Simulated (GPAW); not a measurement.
# YCoC (P4_2/mmc): the Co K absorption edge

Aim: the near-edge shape at the Co K edge of YCoC (P4_2/mmc), and what the core hole does to it.

Main program and level: GPAW 26.7.0; X-ray absorption from dipole matrix elements to empty bands, plane-wave PAW LDA.

## (1) Starting point

The structure is tetragonal, space group P4_2/mmc (No. 131). Conventional cell: a = 3.627 Å, b = 3.627 Å, c = 6.915 Å, α = 90.00°, β = 90.00°, γ = 90.00°. Y has 4 C at 2.51 Å nearest. Nearest to Co lie 2 C at 1.81 Å. Nearest to C lie 2 Co at 1.81 Å and 4 Y at 2.51 Å. Farther neighbours are not listed.

As a file:

```
Y Co C
1.0
     3.62714    0.00000    0.00000
     0.00000    3.62714    0.00000
     0.00000    0.00000    6.91468
Y Co C
2 2 2
Direct
  0.00000 0.00000 0.25000
  0.00000 0.00000 0.75000
  0.50000 0.50000 0.50000
  0.50000 0.50000 0.00000
  0.00000 0.50000 0.00000
  0.50000 0.00000 0.50000
```

## (2) Ground state of the crystal

A plain self-consistent run shows whether there is a gap and which moments survive; both decide the set-up of the core-hole run.

Contents of scf.py:

```python
import numpy as np
from ase import Atoms
from ase.parallel import parprint, paropen
from gpaw import GPAW, PW, FermiDirac, Mixer, MixerDif, setup_paths
from gpaw.test import gen
setup_paths.insert(0, '.')
gen('Co', name='nch1s', xcname='LDA', corehole=(1, 0, 0), write_xml=True)
from gpaw.mpi import world
world.barrier()

atoms = Atoms('Y2Co2C2',
    cell=[[3.627138, 0, 0],
     [0, 3.627138, 0],
     [0, 0, 6.91468143]],
    scaled_positions=[[0, 0, 0.25],
     [0, 0, 0.75],
     [0.5, 0.5, 0.5],
     [0.5, 0.5, 0],
     [0, 0.5, 0],
     [0.5, 0, 0.5]],
    magmoms=[0.0, 0.0, 3.0, 3.0, 0.0, 0.0],
    pbc=True)
atoms.calc = calc = GPAW(legacy_gpaw=True, mode=PW(430, force_complex_dtype=True), xc='LDA', setups={2: 'nch1s'},
    kpts={'size': (7, 7, 4), 'gamma': True}, occupations=FermiDirac(0.05),
    charge=0, mixer=MixerDif(0.05, 8, 50), maxiter=150,
    convergence={'density': 0.0001, 'eigenstates': 1e-6}, txt='scf.txt')
energy = atoms.get_potential_energy() + calc.get_reference_energy()
ef = calc.get_fermi_level()
out = dict(energy=energy, fermi=ef, forces=atoms.get_forces().tolist(), magmoms=atoms.get_magnetic_moments().tolist())
parprint(f'all-electron energy {energy:.4f} eV, Fermi level {ef:.4f} eV')
ev = np.array([[calc.get_eigenvalues(k, s) for k in range(len(calc.get_ibz_k_points()))] for s in range(calc.get_number_of_spins())])
out['homo'], out['lumo'], out['counts'] = ev[ev < ef].max(), ev[ev > ef].min(), sorted(set((ev < ef).sum((0, 2)).tolist()))
out['filled'] = (ev[:, 0] < ef).sum(1).tolist()
import json
with paropen('out.json', 'w') as f:
    json.dump(out, f)
```

The run is started by

```console
$ OMP_NUM_THREADS=1 mpirun -n 4 gpaw python scf.py
```

Numbers of over 12 decimals in the logs are rounded to 6 here.

Output:

```text
Input parameters:
  convergence: {density: 0.0001,
                eigenstates: 1e-06}
  kpts: {gamma: True,
         size: (7, 7, 4)}
  maxiter: 150
  mixer: {backend: pulay,
          beta: 0.05,
          method: difference,
          nmaxold: 8,
          weight: 50}
  mode: {ecut: 430.0,
         force_complex_dtype: True,
         name: pw}
  occupations: {fixmagmom: False,
                name: fermi-dirac,
                width: 0.05}
  setups: {2: nch1s}

Initialize ...

[... PAW data sets ...]

Reference energy: -261689.911334  # eV

Spin-polarized calculation.
Initial magnetic moment: 6.000000

[... convergence settings ...]
Symmetries present (total): 8
  [... symmetry matrices ...]

196 k-points: 7 x 7 x 4 Monkhorst-Pack grid + [0.000000,0.000000,1/8]
48 k-points in the irreducible part of the Brillouin zone
       k-points in crystal coordinates                weights
   0:     0.00000000    0.00000000    0.00000000          1/196
   1:     0.00000000    0.00000000    0.25000000          2/196
   2:     0.00000000    0.00000000    0.50000000          1/196
   3:     0.00000000    0.14285714    0.00000000          2/196
   4:     0.00000000    0.14285714    0.25000000          4/196
   5:     0.00000000    0.14285714    0.50000000          2/196
   6:     0.00000000    0.28571429    0.00000000          2/196
   7:     0.00000000    0.28571429    0.25000000          4/196
   8:     0.00000000    0.28571429    0.50000000          2/196
   9:     0.00000000    0.42857143    0.00000000          2/196
          ...
  47:     0.42857143    0.42857143    0.50000000          4/196

Wave functions: Plane wave expansion
  Cutoff energy: 430.000 eV
  Number of coefficients (min, max): 1820, 1862
  Pulay-stress correction: 0.000000 eV/Ang^3 (de/decut=0.000000)
  Using FFTW library
  Wavefunction extrapolation:
    Improved wavefunction reuse through dual PAW basis

Occupation numbers: Fermi-Dirac:
  width: 0.0500  # eV

Eigensolver
   Davidson(niter=2)

Densities:
  Coarse grid: 18*18*35 grid
  Fine grid: 36*36*70 grid
  Total Charge: 0.000000

Density mixing:
  Method: difference
  Backend: pulay
  Linear mixing parameter: 0.05
  old densities: 8
  Width of damping distribution: 1.1
  Damping of long wavelength oscillations: 50

[... Hamiltonian set-up ...]
Number of atoms: 6
Number of atomic orbitals: 52
Number of bands in calculation: 37
Number of valence electrons: 48
Bands to converge: occupied

... initialized

Initializing position-dependent things.

Density initialized from atomic densities
Creating initial wave functions:
  37 bands from LCAO basis set

Positions:
   0 Y      0.000000    0.000000    1.728670    ( 0.0000,  0.0000,  0.0000)
   1 Y      0.000000    0.000000    5.186011    ( 0.0000,  0.0000,  0.0000)
   2 Co     1.813569    1.813569    3.457341    ( 0.0000,  0.0000,  3.0000)
   3 Co     1.813569    1.813569    0.000000    ( 0.0000,  0.0000,  3.0000)
   4 C      0.000000    1.813569    0.000000    ( 0.0000,  0.0000,  0.0000)
   5 C      1.813569    0.000000    3.457341    ( 0.0000,  0.0000,  0.0000)

Unit cell:
           periodic     x           y           z      points  spacing
  1. axis:    yes    3.627138    0.000000    0.000000    18     0.2015
  2. axis:    yes    0.000000    3.627138    0.000000    18     0.2015
  3. axis:    yes    0.000000    0.000000    6.914681    35     0.1976

  Lengths:   3.627138   3.627138   6.914681
  Angles:   90.000000  90.000000  90.000000

Effective grid spacing dv^(1/3) = 0.2002

iter:   1   -53.998869                   +6.0165
iter:   2   -53.422877   -0.80  -0.99    +4.3851
iter:   3   -51.835636   -0.79  -1.07    +1.5050
iter:   4   -51.356177   -0.74  -1.33    +0.9934
iter:   5   -51.392604   -1.90  -1.55    +0.9099
iter:   6   -51.767503   -1.38  -1.54    +0.7563
iter:   7   -51.540981   -1.97  -1.46    +0.6711
iter:   8   -51.347133   -2.25  -1.53    +0.7436
iter:   9   -51.366635   -1.68  -1.76    +0.7294
iter:  10   -51.309867   -3.15  -1.72    +0.7338
iter:  11   -51.195005   -2.62  -1.81    +0.7549
iter:  12   -51.201365   -2.66  -2.28    +0.7477
iter:  13   -51.189516c  -3.47  -2.27    +0.7676
iter:  14   -51.186780c  -2.95  -2.46    +0.7077
iter:  15   -51.188787c  -3.65  -2.76    +0.6256
iter:  16   -51.194159c  -3.66  -2.88    +0.4934
iter:  17   -51.198695c  -3.49  -2.71    +0.3174
iter:  18   -51.203771c  -3.44  -2.84    +0.1178
iter:  19   -51.203061c  -4.47  -2.72    +0.1314
[...]
iter:  28   -51.200989c  -4.96  -3.37    +0.0040
iter:  29   -51.200979c  -5.76  -3.40    +0.0033
iter:  30   -51.200936c  -5.73  -3.43    +0.0030
iter:  31   -51.200943c  -6.79c -3.86    +0.0025
iter:  32   -51.200947c  -6.61c -3.91    +0.0023
iter:  33   -51.200955c  -7.08c -4.01c   +0.0017

Converged after 33 iterations.

Dipole moment: (0.000000, -0.000000, -0.000000) |e|*Ang

Total magnetic moment: (0.000000, 0.000000, 0.001742)
Local magnetic moments:
   0 Y  ( 0.000000,  0.000000, -0.000049)
   1 Y  ( 0.000000,  0.000000, -0.000049)
   2 Co ( 0.000000,  0.000000,  0.001003)
   3 Co ( 0.000000,  0.000000,  0.001064)
   4 C  ( 0.000000,  0.000000, -0.000025)
   5 C  ( 0.000000,  0.000000, -0.000021)

Energy contributions relative to reference atoms: (reference = -261689.911334)

Kinetic:        +26.019133
Potential:      -25.612945
External:        +0.000000
XC:             -51.683512
Entropy (-ST):   -0.030552
Local:           +0.091646
SIC:             +0.000000
--------------------------
Free energy:    -51.216231
Extrapolated:   -51.200955

Spin contamination: 0.000420 electrons
Showing only first 2 kpts
                      Up                     Down
 Kpt  Band  Eigenvalues  Occupancy  Eigenvalues  Occupancy
  0    22      6.81771    1.00000      6.81769    1.00000
  0    23      7.13381    1.00000      7.13456    1.00000
  0    24      7.13404    1.00000      7.13475    1.00000
  0    25      7.47011    0.99846      7.47138    0.99842

  1    22      6.65818    1.00000      6.65822    1.00000
  1    23      7.13032    1.00000      7.13107    1.00000
  1    24      7.13054    1.00000      7.13125    1.00000
  1    25      7.32444    0.99992      7.32552    0.99991

Fermi level: 7.79393

No gap
No difference between direct/indirect transitions

Forces in eV/Ang:
  0 Y     0.00000    0.00000    0.00037
  1 Y     0.00000    0.00000   -0.00037
  2 Co   -0.00000    0.00000    0.00000
  3 Co   -0.00000    0.00000    0.00000
  4 C     0.00000    0.00000    0.00000
  5 C     0.00000    0.00000    0.00000
Scalar-relativistic atomic LDA calculation for Co (Cobalt, Z=27)
Core hole in 1s state (1s occupation: 2.0)
600 radial gridpoints.
|------------------------------------------------|
|------------------------------------------------|
[... the atom generator's iteration count ...]

Energy contributions:
-------------------------
Kinetic:    +1407.487514
XC:           -56.894172
Potential:  -2741.124007
-------------------------
Total:      -1390.530665

state      eigenvalue         ekin         rmax
-----------------------------------------------
1s^2.0 :  -278.329246   360.404936        0.037
2s^2.0 :   -32.958468    66.437405        0.214
2p^6.0 :   -28.277481    64.905163        0.172
3s^2.0 :    -3.742611    14.568668        0.669
3p^6.0 :    -2.407833    12.764863        0.678
3d^7.0 :    -0.310948     8.018762        0.664
4s^2.0 :    -0.208457     1.257002        2.302
4p^0.0 :    -0.050964     0.555593        3.214
-----------------------------------------------
(units: Bohr and Hartree)

Generating PAW setup
Kinetic energy of the core from tauc = 1359.856883
Cutoffs:
rc(s)=1.900
rc(p)=2.000
rc(d)=1.900
rc(vbar)=1.710
rc(comp)=1.900
rc(nct)=2.000

Kinetic energy of the core states: 1348.842173
Charge: 0.0
Core electrons: 18.0
Valence electrons: 9.0
Pseudo-core charge: 1.122927
Shape function alpha=2.770
Pseudo-electron charge 5.474171
state    eigenvalue         norm
--------------------------------
4s(2) :    -0.208457     0.996153
*s    :     0.791543
4p(0) :    -0.050964     0.994237
*p    :     0.949036
3d(7) :    -0.310948     0.336991
*d    :     0.689052
--------------------------------

Diagonalizing with gridspacing h=0.050

state   all-electron     PAW
-------------------------------
4s:      -0.208457    -0.208580
4p:      -0.050964    -0.050994
3d:      -0.310948    -0.311607
*f:                    0.071191
-------------------------------
all-electron energy -261741.1123 eV, Fermi level 7.7939 eV
```

Elapsed: 83 s, on 4 MPI ranks of Arm Neoverse V1, shared host; peak memory 0.28 GiB; 5.6 min of CPU time.

The mesh shows no gap, so the system is treated as a metal and the core electron is put at the Fermi level (neutral cell).

## (3) Spectrum without a core hole, Co atom 3

This cheap baseline ignores the attraction of the hole: it shows the absorber's empty states as they are in the ground state. The data set with a hole of occupation 0 only carries the core orbital.

The absorber has 2 C at 1.81 Å (linear, site symmetry mmm).

Contents of xas.py:

```python
import numpy as np
from ase import Atoms
from ase.parallel import parprint, paropen
from gpaw import GPAW, PW, FermiDirac, Mixer, MixerDif, setup_paths
from gpaw.test import gen
setup_paths.insert(0, '.')
gen('Co', name='nch1s', xcname='LDA', corehole=(1, 0, 0), write_xml=True)
from gpaw.mpi import world
world.barrier()

atoms = Atoms('Y2Co2C2',
    cell=[[3.627138, 0, 0],
     [0, 3.627138, 0],
     [0, 0, 6.91468143]],
    scaled_positions=[[0, 0, 0.25],
     [0, 0, 0.75],
     [0.5, 0.5, 0.5],
     [0.5, 0.5, 0],
     [0, 0.5, 0],
     [0.5, 0, 0.5]],
    magmoms=[0.0, 0.0, 3.0, 3.0, 0.0, 0.0],
    pbc=True)
atoms.calc = calc = GPAW(legacy_gpaw=True, mode=PW(430, force_complex_dtype=True), xc='LDA', setups={2: 'nch1s'},
    kpts={'size': (9, 9, 5), 'gamma': True}, occupations=FermiDirac(0.1),
    charge=0, mixer=MixerDif(0.05, 8, 50), maxiter=150,
    convergence={'density': 0.0001, 'eigenstates': 1e-6}, txt='scf.txt')
energy = atoms.get_potential_energy() + calc.get_reference_energy()
ef = calc.get_fermi_level()
out = dict(energy=energy, fermi=ef, forces=atoms.get_forces().tolist(), magmoms=atoms.get_magnetic_moments().tolist())
parprint(f'all-electron energy {energy:.4f} eV, Fermi level {ef:.4f} eV')
ev = np.array([[calc.get_eigenvalues(k, s) for k in range(len(calc.get_ibz_k_points()))] for s in range(calc.get_number_of_spins())])
out['homo'], out['lumo'], out['counts'] = ev[ev < ef].max(), ev[ev > ef].min(), sorted(set((ev < ef).sum((0, 2)).tolist()))
out['filled'] = (ev[:, 0] < ef).sum(1).tolist()

from ase.units import Ha
from gpaw.xas import dipole_matrix_elements
nb = int(calc.get_number_of_electrons() / 2) + 77
top, nb = nb, nb + 8 + nb // 12
nscf = calc.fixed_density(kpts={'size': (5, 5, 3), 'gamma': True}, nbands=nb,
    convergence={'bands': top, 'eigenstates': 5e-3}, maxiter=60, txt='nscf.txt')
cell = atoms.cell.array
ops = [cell.T @ U.T @ np.linalg.inv(cell.T) for U in nscf.wfs.kd.symmetry.op_scc]
E = np.arange(-25, 34, 0.1)
fwhm = np.interp(E, [4, 25], [1.33, 3.5])
Y, X, zero, highest = 0, 0, 1e9, 1e9
for spin in range(nscf.get_number_of_spins()):
    wfs = nscf.wfs
    mine = wfs.bd.get_slice()  # this rank's bands
    A = dipole_matrix_elements(wfs.setups[2])
    eps = np.zeros((wfs.kd.nibzkpts, nb))
    d = np.zeros((3, A.shape[1], wfs.kd.nibzkpts, nb), complex)
    for kpt in wfs.kpt_u:
        if kpt.s == spin and 2 in kpt.P_ani:
            eps[kpt.k, mine] = kpt.eps_n * Ha
            d[:, :, kpt.k, mine] = (kpt.weight * wfs.nspins / 2) ** 0.5 * np.inner(A, kpt.P_ani[2])
    world.sum(eps)
    world.sum(d)
    T = np.einsum('amkn,bmkn->abkn', d, d.conj()).real
    T = sum(np.einsum('ai,ijkn,bj->abkn', R, T, R) for R in ops) / len(ops)
    empty = eps > ef
    zero, highest = min(zero, eps[empty].min()), min(highest, eps[:, top - 1].min())
    lines = [(eps, T, empty)] if spin == 0 else lines + [(eps, T, empty)]
for eps, T, empty in lines:
    f = np.einsum('aakn->akn', T).reshape(3, -1)
    x = eps.ravel() - zero
    w = np.interp(x, E, fwhm) / 2.35482
    g = np.exp(-0.5 * ((E[:, None] - x) / w) ** 2) / (w * (2 * np.pi) ** 0.5)
    Y = Y + (f * empty.ravel()) @ g.T
    X = X + (f * ~empty.ravel()) @ g.T
out.update(E=E.round(2).tolist(), xas=Y.tolist(), xes=X.tolist(), zero=zero, valid=highest - zero, nk=len(eps), nb=nb)
for i in range(0, len(E), 10):
    parprint(f'{E[i]:7.2f}', *(f'{v:10.3e}' for v in Y[:, i]))
import json
with paropen('out.json', 'w') as f:
    json.dump(out, f)
```

The run is started by

```console
$ OMP_NUM_THREADS=1 mpirun -n 4 gpaw python xas.py
```

Output:

```text
Input parameters:
  convergence: {density: 0.0001,
                eigenstates: 1e-06}
  kpts: {gamma: True,
         size: (9, 9, 5)}
  maxiter: 150
  mixer: {backend: pulay,
          beta: 0.05,
          method: difference,
          nmaxold: 8,
          weight: 50}
  mode: {ecut: 430.0,
         force_complex_dtype: True,
         name: pw}
  occupations: {fixmagmom: False,
                name: fermi-dirac,
[...]
4s:      -0.208457    -0.208580
4p:      -0.050964    -0.050994
3d:      -0.310948    -0.311607
*f:                    0.071191
-------------------------------
all-electron energy -261741.0764 eV, Fermi level 7.7920 eV
 -25.00 3.003e-254 3.351e-254 2.363e-254
 -24.00 1.822e-244 1.859e-244 1.405e-244
 -23.00 7.023e-235 6.592e-235 5.326e-235
 -22.00 1.722e-225 1.495e-225 1.286e-225
[...]
32.00  1.502e-06  1.264e-06  1.462e-06
  33.00  9.858e-07  1.025e-06  1.032e-06
[key lines of the parts left out:]
Converged after 27 iterations.
Dipole moment: (-0.000000, -0.000000, -0.000000) |e|*Ang
Free energy:    -51.241950
Fermi level: 7.79204
```

The job ended after 2.4 min (4 MPI ranks; peak memory 0.4 GiB; 9.4 min of CPU time).

The Co K spectrum, Co atom 3, no core hole (energy from the lowest empty level; intensity scaled to a mean of 1 over the first 20 eV; polarised curves are means over the symmetry-equivalent atoms):

```tsv
E (eV)	isotropic	ε ⊥ c	ε ∥ c
-2.00	0.00	0.00	0.00
-1.25	0.01	0.01	0.00
-0.50	0.07	0.09	0.04
0.25	0.23	0.25	0.19
1.00	0.40	0.39	0.43
1.75	0.59	0.45	0.89
2.50	0.64	0.47	0.99
3.25	0.56	0.54	0.60
4.00	0.41	0.42	0.38
4.75	0.35	0.36	0.35
5.50	0.37	0.34	0.41
6.25	0.37	0.30	0.52
7.00	0.41	0.28	0.67
7.75	0.55	0.38	0.90
8.50	0.79	0.66	1.05
9.25	1.17	1.07	1.38
10.00	1.75	1.61	2.03
10.75	2.16	1.94	2.59
11.50	2.04	1.67	2.80
12.25	1.62	1.09	2.69
13.00	1.32	0.78	2.41
13.75	1.20	0.79	2.01
14.50	1.14	0.91	1.59
15.25	1.10	1.00	1.29
16.00	1.09	1.06	1.13
16.75	1.10	1.12	1.07
17.50	1.17	1.23	1.05
18.25	1.33	1.47	1.06
19.00	1.50	1.71	1.08
19.75	1.57	1.81	1.11
20.50	1.56	1.76	1.16
21.25	1.53	1.68	1.23
22.00	1.54	1.66	1.30
22.75	1.57	1.68	1.35
23.50	1.60	1.70	1.41
24.25	1.61	1.68	1.46
25.00	1.60	1.63	1.52
25.75	1.61	1.62	1.57
26.50	1.68	1.71	1.63
27.25	1.92	1.99	1.79
28.00	2.44	2.58	2.17
28.75	3.29	3.48	2.91
29.50	4.26	4.45	3.90
30.25	4.94	5.04	4.75
31.00	4.95	4.93	4.98
31.75	4.31	4.24	4.46
```

Main maxima below 30 eV (height): 2.4 eV (0.65) and 11.0 eV (2.18). A K edge sees empty p states, which here mix into the lowest empty bands, so that weight starts at the zero.

The same matrix elements for filled bands give the Co K emission of Co atom 3 (ground-state approximation; energy from the lowest empty level, largest value 1):

```tsv
E (eV)	emission
-24.00	0.00
-23.25	0.00
-22.50	0.01
-21.75	0.01
-21.00	0.00
-20.25	0.00
-19.50	0.00
-18.75	0.00
-18.00	0.00
-17.25	0.00
-16.50	0.00
-15.75	0.00
-15.00	0.00
-14.25	0.00
-13.50	0.00
-12.75	0.00
-12.00	0.00
-11.25	0.02
-10.50	0.16
-9.75	0.41
-9.00	0.30
-8.25	0.05
-7.50	0.00
-6.75	0.00
-6.00	0.03
-5.25	0.13
-4.50	0.23
-3.75	0.58
-3.00	0.96
-2.25	0.75
-1.50	0.97
-0.75	0.79
0.00	0.30
0.75	0.05
1.50	0.00
2.25	0.00
3.00	0.00
```

Emission maxima: -9.6 eV (0.43), -3.0 eV (0.96) and -1.2 eV (1.00).

## (4) Reference energy of the supercell

The photon energy needs a difference of total energies, so the cell and mesh of the coming hole run are first run without a hole.

scf.py, as its differences from that of step 2:

```diff
@@ -10,16 +10,34 @@
 
-atoms = Atoms('Y2Co2C2',
-    cell=[[3.627138, 0, 0],
-     [0, 3.627138, 0],
-     [0, 0, 6.91468143]],
-    scaled_positions=[[0, 0, 0.25],
-     [0, 0, 0.75],
+atoms = Atoms('Y8Co8C8',
+    cell=[[0, 7.254276, 0],
+     [-7.254276, 0, 0],
+     [3.627138, 3.627138, 6.91468143]],
+    scaled_positions=[[0.875, 0.125, 0.25],
+     [0.875, 0.625, 0.25],
+     [0.375, 0.125, 0.25],
+     [0.375, 0.625, 0.25],
+     [0.625, 0.375, 0.75],
+     [0.625, 0.875, 0.75],
+     [0.125, 0.375, 0.75],
+     [0.125, 0.875, 0.75],
+     [0, 0, 0.5],
+     [0, 0.5, 0.5],
+     [0.5, 0, 0.5],
      [0.5, 0.5, 0.5],
-     [0.5, 0.5, 0],
-     [0, 0.5, 0],
-     [0.5, 0, 0.5]],
-    magmoms=[0.0, 0.0, 3.0, 3.0, 0.0, 0.0],
+     [0.25, 0.75, 0],
+     [0.25, 0.25, 0],
+     [0.75, 0.75, 0],
+     [0.75, 0.25, 0],
+     [0.25, 0, 0],
+     [0.25, 0.5, 0],
+     [0.75, 0, 0],
+     [0.75, 0.5, 0],
+     [0.75, 0, 0.5],
+     [0.75, 0.5, 0.5],
+     [0.25, 0, 0.5],
+     [0.25, 0.5, 0.5]],
+    magmoms=[0.0, 0.0, 0.0, 0.0, 0.0, 0.0, 0.0, 0.0, 3.0, 3.0, 3.0, 3.0, 3.0, 3.0, 3.0, 3.0, 0.0, 0.0, 0.0, 0.0, 0.0, 0.0, 0.0, 0.0],
     pbc=True)
-atoms.calc = calc = GPAW(legacy_gpaw=True, mode=PW(430, force_complex_dtype=True), xc='LDA', setups={2: 'nch1s'},
-    kpts={'size': (7, 7, 4), 'gamma': True}, occupations=FermiDirac(0.05),
+atoms.calc = calc = GPAW(legacy_gpaw=True, mode=PW(430, force_complex_dtype=True), xc='LDA', setups={8: 'nch1s'},
+    kpts={'size': (3, 3, 3), 'gamma': True}, occupations=FermiDirac(0.1),
     charge=0, mixer=MixerDif(0.05, 8, 50), maxiter=150,
```

The run is started by

```console
$ OMP_NUM_THREADS=1 mpirun -n 4 gpaw python scf.py
```

Output:

```text
Input parameters:
  convergence: {density: 0.0001,
                eigenstates: 1e-06}
  kpts: {gamma: True,
         size: (3, 3, 3)}
  maxiter: 150
  mixer: {backend: pulay,
          beta: 0.05,
          method: difference,
          nmaxold: 8,
          weight: 50}
  mode: {ecut: 430.0,
         force_complex_dtype: True,
         name: pw}
  occupations: {fixmagmom: False,
                name: fermi-dirac,
[...]
*s    :     0.791543
4p(0) :    -0.050964     0.994237
*p    :     0.949036
3d(7) :    -0.310948     0.336991
*d    :     0.689052
--------------------------------

Diagonalizing with gridspacing h=0.050

state   all-electron     PAW
-------------------------------
4s:      -0.208457    -0.208580
4p:      -0.050964    -0.050994
3d:      -0.310948    -0.311607
*f:                    0.071191
-------------------------------
all-electron energy -1046964.4001 eV, Fermi level 7.7415 eV
[key lines of the parts left out:]
Converged after 29 iterations.
Dipole moment: (0.000000, -0.000000, -0.000000) |e|*Ang
Free energy:   -205.033467
Fermi level: 7.74147
```

Wall time 10 min (4 MPI ranks); peak memory 0.78 GiB; 41 min of CPU time.

Reference energy: -1046964.400 eV with the cores included.

[end of part 1 of 3]

[Banner, clock and machine lines of the logs are left out without a mark of their own.]

[Logs are printed without paths, hosts, clocks, repeated set-up lines and the standing remarks that a program may print on its own settings, such as how far it seeks lower states.]

[Hosts, paths, dates, database ids (printed as entryN), source tags and the programs' standing remarks are cut or masked in the printed files.]

[Lists of maxima count a maximum above −3 eV only where it reaches 4 % of the highest in the window and stands out from its surroundings by 2 % of it (1.5 % where it reaches 55 %); shoulders and weaker maxima are passed over, and of the rest the first, up to two pre-edge ones and the few strongest are named.]
